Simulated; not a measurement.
## CaWO4 (C2/c): the host for defect calculations

Aim: the runs on the perfect crystal CaWO4 (C2/c) that a defect calculation needs first.

Method: plane-wave PAW DFT, LDA; relaxation of the host's cell and atoms; PAW set soft_1, in the first sound run; inputs show where later runs differ.

**1. The structure**

It takes space group C2/c (No. 15, monoclinic). The conventional cell has a = 7.412 Å, b = 11.374 Å, c = 5.288 Å, α = 90.00°, β = 133.01°, γ = 90.00°. Ca has 8 O at 2.43 to 2.57 Å nearest. W has 4 O at 1.82 to 1.84 Å nearest. O has 1 W at 1.82 Å and 2 Ca at 2.46 to 2.48 Å nearest. Nearest to O lie 1 W at 1.84 Å and 2 Ca at 2.43 to 2.57 Å. Farther neighbours and most contacts between anions are not listed.

**2. Host cell relaxation**

Lattice and positions are set free, within the symmetry that the program keeps.

File cell/input.yaml:

```yaml
crystal:
  lattice:
    - [3.7058642, -5.687222, 0.0]
    - [3.7058642, 5.687222, 0.0]
    - [-3.607128, 0.0, 3.8669312]
  atoms:
    - { symbol: Ca, position: [0.627527, 0.372473, 0.25] }
    - { symbol: Ca, position: [0.372473, 0.627527, 0.75] }
    - { symbol: W, position: [0.116432, 0.883568, 0.25] }
    - { symbol: W, position: [0.883568, 0.116432, 0.75] }
    - { symbol: O, position: [0.938902, 0.358789, 0.658048] }
    - { symbol: O, position: [0.641211, 0.061098, 0.841952] }
    - { symbol: O, position: [0.061098, 0.641211, 0.341952] }
    - { symbol: O, position: [0.358789, 0.938902, 0.158048] }
    - { symbol: O, position: [0.273271, 0.20704, 0.648607] }
    - { symbol: O, position: [0.79296, 0.726729, 0.851393] }
    - { symbol: O, position: [0.726729, 0.79296, 0.351393] }
    - { symbol: O, position: [0.20704, 0.273271, 0.148607] }
basis:
  ecutwfc: 420
  xc_grid: 2
hamiltonian:
  xc: lda
  pseudopotentials: { kind: paw, paw: { folder: soft_1 }, xc_functional: pbe }
kpoints:
  mp_grid: { grid: [6, 6, 7] }
scf:
  occupations: { method: fixed }
  max_iter: 100
relax:
  f_tol: 0.005
  max_steps: 60
  cell: {}
output:
  forces: true
  stress: true
checkpoint:
  write: "../cell.run"
  compress: false
  write_wavefunctions: false
  write_every: 100000
```

Launch:

```bash
$ dft run input.yaml --threads 4 --pin off --max-ram 15073MiB --backend cpu --events-out ev --progress --plain --runs-dir out
```

Numbers of over 12 decimals in the logs are rounded to 6 here.

The log of the run:

```text
[... repeated set-up lines and file paths are left out, and long positions are rounded to six places ...]
Engine: dft, aarch64-unknown-linux-gnu
Pseudopotentials: kind: paw
Pseudopotential: Ca, paw, valence charge 10, recommended cutoff 420 eV (normal), soft_1/Ca.paw
Pseudopotential: W, paw, valence charge 14, recommended cutoff 420 eV (normal), soft_1/W.paw
Pseudopotential: O, paw, valence charge 6, recommended cutoff 420 eV (normal), soft_1/O.paw
Functional definition: SPW92
  exchange = slater_x
  correlation = pw_c
Crystal: 12 atoms, lattice volume = 162.999 Å³
Basis set: ecut = 420 eV, 3181 PW (Γ), exchange–correlation on 96×96×72 points (8 copies of the dense FFT grid, shifted against one another)
Bands: 60, of which v1, the nominal top of the filled ones, is band 48 counted from 1 (47 counted from 0)
Symmetry: 4 space group operations
Space group: C2/c (ITA 15), of the structure as read, at distance tolerance 5.5e-5 Å
k-points: 76 of 252
Non-local potential: Ca, projectors of the file, l = 0: 3, l = 1: 2, l = 2: 2
Non-local potential: W, projectors of the file, l = 0: 3, l = 1: 2, l = 2: 2, l = 3: 1
Non-local potential: O, projectors of the file, l = 0: 2, l = 1: 2, l = 2: 1
PAW form: soft (Blöchl's): semilocal exchange-correlation on the pseudo side does not see the compensation charge
PAW frozen core: Ca, regenerated for the run's functional, and the local potential with it (the file was generated under x = pbe(κ = 0.804, μ = 0.219515), c = pbe(β = 0.066725))
PAW frozen core: W, regenerated for the run's functional, and the local potential with it (the file was generated under x = pbe(κ = 0.804, μ = 0.219515), c = pbe(β = 0.066725))
PAW frozen core: O, regenerated for the run's functional, and the local potential with it (the file was generated under x = pbe(κ = 0.804, μ = 0.219515), c = pbe(β = 0.066725))
PAW one-centre angular grid: Ca, 110 points (default); XC on 64 Gauss nodes
PAW one-centre angular grid: W, 590 points (default); XC on 64 Gauss nodes
PAW one-centre angular grid: O, 110 points (default); XC on 64 Gauss nodes
Initial density: superposition of atomic densities (chi_scale 0.1, normalization cell, long waves kept (reshape's long-wave potential 0.04 eV rms))
Initial wavefunctions: pseudopotential atomic-orbital guess
Functional: x = slater, c = lda
SCF iter   1: F=—  HF=-28269.043529 eV  |F-HF|=—  |Δ(HF+E_count)|=         —  Δρ=9.42e-2  dr2=3.24e1  ethr=3.10e-3  ⟨swp⟩=7.2  Hψ=19701  notcnv=0  defer=672
preconditioner: auto → Resta (q_TF=auto, 2.498 Å⁻¹)  ε∞=4.5  [insulator: Δε(μ)=3.598 eV  Ē_g=13.573 eV  n_scr=36 (ndim 8)  ℏωp=25.4 eV  f_vac=0.000  ε∞_Penn≈4.5]
SCF iter   2: F=—  HF=-28261.546982 eV  |F-HF|=—  |Δ(HF+E_count)|=    7.50e0  Δρ=4.55e-2  dr2=3.38e0  ethr=3.10e-3  ⟨swp⟩=5.8  Hψ=12483  notcnv=0  defer=676
SCF iter   3: F=—  HF=-28260.620504 eV  |F-HF|=—  |Δ(HF+E_count)|=   9.26e-1  Δρ=2.04e-2  dr2=1.09e0  ethr=3.10e-3  ⟨swp⟩=3.4  Hψ=7076  notcnv=0  defer=448
automatic band count: iteration 3 solves 57 bands in place of 60: the levels show a gap, and the empty bands left out lie too high to hold charge; the band table lists the bands solved (type scf.n_extra_bands for more)
SCF iter   4: F=—  HF=-28260.336545 eV  |F-HF|=—  |Δ(HF+E_count)|=   2.84e-1  Δρ=8.01e-3  dr2=1.27e-1  ethr=1.13e-3  ⟨swp⟩=2.9  Hψ=6484  notcnv=0  defer=403
automatic band count: iteration 4 solves 56 bands in place of 57: the levels show a gap, and the empty bands left out lie too high to hold charge; the band table lists the bands solved (type scf.n_extra_bands for more)
SCF iter   5: F=—  HF=-28260.300646 eV  |F-HF|=—  |Δ(HF+E_count)|=   3.59e-2  Δρ=3.15e-3  dr2=1.67e-2  ethr=1.32e-4  ⟨swp⟩=3.0  Hψ=6181  notcnv=0  defer=454
SCF iter   6: F=—  HF=-28260.299470 eV  |F-HF|=—  |Δ(HF+E_count)|=   1.18e-3  Δρ=1.79e-3  dr2=4.93e-3  ethr=1.74e-5  ⟨swp⟩=3.0  Hψ=6630  notcnv=0  defer=456
SCF iter   7: F=—  HF=-28260.299064 eV  |F-HF|=—  |Δ(HF+E_count)|=   4.06e-4  Δρ=5.27e-4  dr2=6.62e-4  ethr=5.14e-6  ⟨swp⟩=2.0  Hψ=6125  notcnv=0  defer=456
SCF iter   8: F=—  HF=-28260.299030 eV  |F-HF|=—  |Δ(HF+E_count)|=   3.37e-5  Δρ=1.03e-4  dr2=2.29e-5  ethr=6.90e-7  ⟨swp⟩=2.0  Hψ=4809  notcnv=0  defer=407
SCF iter   9: F=—  HF=-28260.298971 eV  |F-HF|=—  |Δ(HF+E_count)|=   5.89e-5  Δρ=4.23e-5  dr2=3.72e-6  ethr=2.39e-8  ⟨swp⟩=2.0  Hψ=5941  notcnv=0  defer=351
SCF iter  10: F=-28260.298971 eV  HF=-28260.298971 eV  |F-HF|=5.45e-9  |Δ(HF+E_count)|=   3.14e-7  Δρ=4.40e-6  dr2=4.04e-8  ethr=1.04e-10  ⟨swp⟩=4.0  Hψ=16747  notcnv=0
SCF 1 converged in 10 iterations: F = -28260.298971 eV  dr2 = 4.04e-8
  greatest PAW one-centre occupation: 0.999 electrons in one spin orbital (limit 2), on the W atom at site 3 (counted from 0), in its partial waves of l = 0
relax step   1: F+E_penalty+E_count = -28260.29897058 eV  Δ(F+E_penalty+E_count) = +0.000e0 eV  max|allowed force component| = 1.256e0 eV/Å  Δτ_max = 0.0000 Å  P = -14.900 GPa  Ω = 162.999 Å³  (10 SCF iters, dr2 threshold 1.00e-7 eV, accepted)
[... the SCF cycles and remarks between the steps are left out from here to the last step ...]
relax step   2: F+E_penalty+E_count = -28261.06070671 eV  Δ(F+E_penalty+E_count) = -7.617e-1 eV  max|allowed force component| = 2.021e-1 eV/Å  Δτ_max = 0.0444 Å  P = +2.560 GPa  Ω = 144.131 Å³  energy of the carried Pulay correction = +6.202e-2 eV  (8 SCF iters, dr2 threshold 1.20e-6 eV, accepted)
relax step   3: F+E_penalty+E_count = -28261.07084008 eV  Δ(F+E_penalty+E_count) = -1.013e-2 eV  max|allowed force component| = 5.394e-2 eV/Å  Δτ_max = 0.0176 Å  P = -0.331 GPa  Ω = 146.999 Å³  energy of the carried Pulay correction = +5.211e-2 eV  (7 SCF iters, dr2 threshold 1.20e-6 eV, accepted)
relax step   4: F+E_penalty+E_count = -28261.07547290 eV  Δ(F+E_penalty+E_count) = -4.633e-3 eV  max|allowed force component| = 2.096e-2 eV/Å  Δτ_max = 0.0075 Å  P = -0.085 GPa  Ω = 146.503 Å³  energy of the carried Pulay correction = +5.381e-2 eV  (5 SCF iters, dr2 threshold 1.20e-6 eV, accepted)
relax step   5: F+E_penalty+E_count = -28261.07656686 eV  Δ(F+E_penalty+E_count) = -1.094e-3 eV  max|allowed force component| = 7.935e-3 eV/Å  Δτ_max = 0.0049 Å  P = +0.039 GPa  Ω = 146.338 Å³  energy of the carried Pulay correction = +5.438e-2 eV  (6 SCF iters, dr2 threshold 9.68e-8 eV, accepted)
relax step   6: F+E_penalty+E_count = -28261.07652699 eV  Δ(F+E_penalty+E_count) = +3.987e-5 eV  max|allowed force component| = 4.566e-3 eV/Å  Δτ_max = 0.0017 Å  P = +0.011 GPa  Ω = 146.370 Å³  energy of the carried Pulay correction = +5.427e-2 eV  (5 SCF iters, dr2 threshold 1.27e-8 eV, accepted)
relax step   7: F+E_penalty+E_count = -28261.04536950 eV  Δ(F+E_penalty+E_count) = +3.116e-2 eV  max|allowed force component| = 3.658e-3 eV/Å  Δτ_max = 0.0000 Å  P = -0.385 GPa  Ω = 146.370 Å³  stress off target by 4.13e-1 GPa  SCF on the basis re-selected at this cell (its energy is not comparable with the rows above)  (7 SCF iters)
relax step   8: F+E_penalty+E_count = -28261.04774860 eV  Δ(F+E_penalty+E_count) = -2.379e-3 eV  max|allowed force component| = 9.112e-3 eV/Å  Δτ_max = 0.0024 Å  P = +0.024 GPa  Ω = 145.859 Å³  energy of the carried Pulay correction = +1.737e-3 eV  (6 SCF iters, dr2 threshold 4.25e-7 eV, accepted)
relax step   9: F+E_penalty+E_count = -28261.04784105 eV  Δ(F+E_penalty+E_count) = -9.245e-5 eV  max|allowed force component| = 3.733e-2 eV/Å  Δτ_max = 0.0040 Å  P = -0.191 GPa  Ω = 145.783 Å³  energy of the carried Pulay correction = +1.993e-3 eV  (7 SCF iters, dr2 threshold 5.19e-9 eV, rejected (line search))
relax step  10: F+E_penalty+E_count = -28261.04792653 eV  Δ(F+E_penalty+E_count) = -1.779e-4 eV  max|allowed force component| = 8.304e-4 eV/Å  Δτ_max = 0.0013 Å  P = +0.001 GPa  Ω = 145.812 Å³  energy of the carried Pulay correction = +1.894e-3 eV  (8 SCF iters, accepted)
iter 1 solved again at ethr=5.63e-8 eV; its pass at ethr=3.10e-3 eV (dr2=5.40e-5 eV) is discarded
SCF iter   1: F=—  HF=-28261.046453 eV  |F-HF|=—  |Δ(HF+E_count)|=         —  Δρ=2.95e-5  dr2=1.77e-7  ethr=5.63e-8  ⟨swp⟩=3.4  Hψ=26303  notcnv=0  defer=760
SCF iter   2: F=—  HF=-28261.046185 eV  |F-HF|=—  |Δ(HF+E_count)|=   2.68e-4  Δρ=1.39e-5  dr2=5.26e-8  ethr=1.85e-10  ⟨swp⟩=2.0  Hψ=7350  notcnv=0  defer=657
SCF iter   3: F=—  HF=-28261.046185 eV  |F-HF|=—  |Δ(HF+E_count)|=   5.92e-9  Δρ=5.58e-6  dr2=9.47e-9  ethr=5.48e-11  ⟨swp⟩=2.0  Hψ=4989  notcnv=0  defer=657
SCF iter   4: F=—  HF=-28261.046185 eV  |F-HF|=—  |Δ(HF+E_count)|=  3.57e-10  Δρ=4.99e-7  dr2=1.36e-10  ethr=9.86e-12  ⟨swp⟩=2.0  Hψ=6174  notcnv=0  defer=657
SCF iter   5: F=-28261.046185 eV  HF=-28261.046185 eV  |F-HF|=5.46e-11  |Δ(HF+E_count)|=  7.28e-12  Δρ=1.88e-7  dr2=4.48e-11  ethr=1.00e-12  ⟨swp⟩=4.0  Hψ=14271  notcnv=0
SCF 11 converged in 5 iterations: F = -28261.046185 eV  dr2 = 4.48e-11
relax step  11: F+E_penalty+E_count = -28261.04618511 eV  Δ(F+E_penalty+E_count) = +1.741e-3 eV  max|allowed force component| = 8.331e-4 eV/Å  Δτ_max = 0.0000 Å  P = -0.013 GPa  Ω = 145.812 Å³  stress off target by 2.15e-2 GPa  SCF on the basis re-selected at this cell (its energy is not comparable with the rows above)  (5 SCF iters)
basis re-selected at this cell: Δ(F+E_penalty+E_count) = +1.741e-3 eV, ΔP = -0.014 GPa vs the last step (what re-selecting the basis moved, of the pressure what is left beyond the Pulay correction that the steps carried, after the strain that the cell walked [...]
SCF converged after 5 iterations
Free energy (F): -28261.046185 eV
Harris-Foulkes:  -28261.046185 eV  (|F-HF|=5.46e-11)
Internal energy: -28261.046185 eV  (E = F + TS)
E sigma→0 (E₀):  -28261.046185 eV
Fermi energy:    7.885638 eV
--- Per-component energies (eV) ---
  E_band       = -739.490782
  E_kinetic    = 2688.628348
  E_local      = -5977.325437  (includes V_loc(G=0)·N_el)
  E_nonlocal   = 585.322716
  E_hartree    = 2150.398593
  E_xc         = -1344.867859
  E_vxc        = -1499.531139  (∫ρ·V_xc dr)
  E_paw        = -19509.265218  (= ΣΔE_a)
  E_vpaw       = -837.389148  (= ΣTr[D̂ρ^β])
  E_aug_tail   = 0.006720  (compensation charges beyond the density's cutoff)
  E_ewald      = -6855.852250
  E_core_change = 1.908203  (= ΣΔE_core)
  E_smearing   = -0.000000  (= −TS)
  E_closure    = 0.000000  (closes the sum)
  Σ components = -28261.046185   (vs F -28261.046185, Δ=0.00e0)
--- Forces (eV/Å), atoms counted from 1 ---
  atom   1  Ca     0.00000000    -0.00049168    -0.00000000
  atom   2  Ca     0.00000000     0.00049168     0.00000000
  atom   3  W      0.00000000     0.00074584     0.00000000
  atom   4  W     -0.00000000    -0.00074584    -0.00000000
  atom   5  O      0.00075277    -0.00075916    -0.00017295
  atom   6  O     -0.00075277    -0.00075916     0.00017295
  atom   7  O     -0.00075277     0.00075916     0.00017295
  atom   8  O      0.00075277     0.00075916    -0.00017295
  atom   9  O      0.00083310     0.00053742     0.00060816
  atom  10  O     -0.00083310     0.00053742    -0.00060816
  atom  11  O     -0.00083310    -0.00053742    -0.00060816
  atom  12  O      0.00083310    -0.00053742     0.00060816
  max |Σ_I F_I| component: 0.00e0 eV/Å
--- Stress (GPa, compression-positive) ---
       -0.004907       0.000000      -0.000288
        0.000000      -0.021530       0.000000
       -0.000288       0.000000      -0.011792
  P = ⅓ Tr σ = -0.0127 GPa (-0.127 kbar)
--- Relaxed structure (9 steps of the walk, 8 accepted, 2 SCFs on fresh bases) ---
  F+E_penalty+E_count = -28261.04618511 eV   max|allowed force component| = 8.331e-4 eV/Å   (the final SCF, on the basis selected at the relaxed cell)
  cell:  # Å, volume = 145.8123 Å³
    - [3.595739, -5.502099, -0.0077791]
    - [3.595739, 5.502099, -0.0077791]
    - [-3.508054, -1.0128647763208149e-17, 3.692676]
  atoms:
    - { symbol: Ca, position: [0.626235, 0.373765, 0.250000] }
    - { symbol: Ca, position: [0.373765, 0.626235, 0.750000] }
    - { symbol: W, position: [0.118395, 0.881605, 0.250000] }
    - { symbol: W, position: [0.881605, 0.118395, 0.750000] }
    - { symbol: O, position: [0.945486, 0.368322, 0.666895] }
    - { symbol: O, position: [0.631678, 0.054514, 0.833105] }
    - { symbol: O, position: [0.054514, 0.631678, 0.333105] }
    - { symbol: O, position: [0.368322, 0.945486, 0.166895] }
    - { symbol: O, position: [0.274747, 0.206012, 0.660741] }
    - { symbol: O, position: [0.793988, 0.725253, 0.839259] }
    - { symbol: O, position: [0.725253, 0.793988, 0.339259] }
    - { symbol: O, position: [0.206012, 0.274747, 0.160741] }
```

Wall time 87 s (4 threads of Arm Neoverse V2, shared host); peak memory 0.81 GiB.

Step by step:

| step | energy less that of the first step (eV) | largest force component (eV/Å) | pressure (GPa) | volume (Å³) |
| --- | --- | --- | --- | --- |
| 1 | 0.0000 | 1.2562 | -14.90 | 163.00 |
| 2 | -0.7617 | 0.2021 | 2.56 | 144.13 |
| 3 | -0.7719 | 0.0539 | -0.33 | 147.00 |
| 4 | -0.7765 | 0.0210 | -0.09 | 146.50 |
| 5 | -0.7776 | 0.0079 | 0.04 | 146.34 |
| 6 | -0.7776 | 0.0046 | 0.01 | 146.37 |
| 7 | -0.7464 | 0.0037 | -0.38 | 146.37 |
| 8 | -0.7488 | 0.0091 | 0.02 | 145.86 |
| 9 | -0.7489 | 0.0373 | -0.19 | 145.78 |
| 10 | -0.7490 | 0.0008 | 0.00 | 145.81 |
| 11* | -0.7472 | 0.0008 | -0.01 | 145.81 |

Relaxation steps marked * repeat the geometry before them on a plane-wave basis chosen anew for their cell, so energy and pressure can jump there. The log counts 2 steps on a newly chosen plane-wave basis, not all of them marked here; energy and pressure can jump at such steps. Relaxation step 9 was tried and not accepted.

Forces are held to the 4 operations that the run works with; a distortion that breaks them can't arise in this run.

| cell as run | before | after | change |
| --- | --- | --- | --- |
| a (Å) | 6.788 | 6.573 | -3.2 % |
| b (Å) | 6.788 | 6.573 | -3.2 % |
| c (Å) | 5.288 | 5.093 | -3.7 % |
| α (°) | 111.86 | 112.19 | +0.3 % |
| β (°) | 111.86 | 112.19 | +0.3 % |
| γ (°) | 113.82 | 113.67 | -0.1 % |
| volume (Å³/atom) | 13.58 | 12.15 | -10.5 % |

The atoms that moved most (Å, as changes of fractional coordinates times the final cell):

| atom | dx | dy | dz | length |
| --- | --- | --- | --- | --- |
| O10 | 0.041 | -0.014 | -0.045 | 0.062 |
| O12 | -0.041 | 0.014 | 0.045 | 0.062 |
| O11 | 0.041 | 0.014 | -0.045 | 0.062 |
| O9 | -0.041 | -0.014 | 0.045 | 0.062 |
| O7 | -0.027 | -0.016 | -0.033 | 0.045 |
| O8 | 0.027 | -0.016 | 0.033 | 0.045 |
| O5 | 0.027 | 0.016 | 0.033 | 0.045 |
| O6 | -0.027 | 0.016 | -0.033 | 0.045 |

This step gave:

```
pressure : -0.01274 GPa
```

The relaxation ends with a largest force component of 8.3e-4 eV/Å and a pressure of -0.01 GPa.

[end of part 1 of 3]

[Logs are printed without paths, hosts, clocks, repeated set-up lines and the standing remarks that a program may print on its own settings, such as how far it seeks lower states.]

[Hosts, paths, dates, database ids (printed as entryN), source tags and the programs' standing remarks are cut or masked in the printed files.]

[Runs of the host that timed out are not shown.]

[For some hosts the program warned that the k-mesh of the response run may be too coarse for force constants and the static dielectric constant; such warnings are not always shown.]
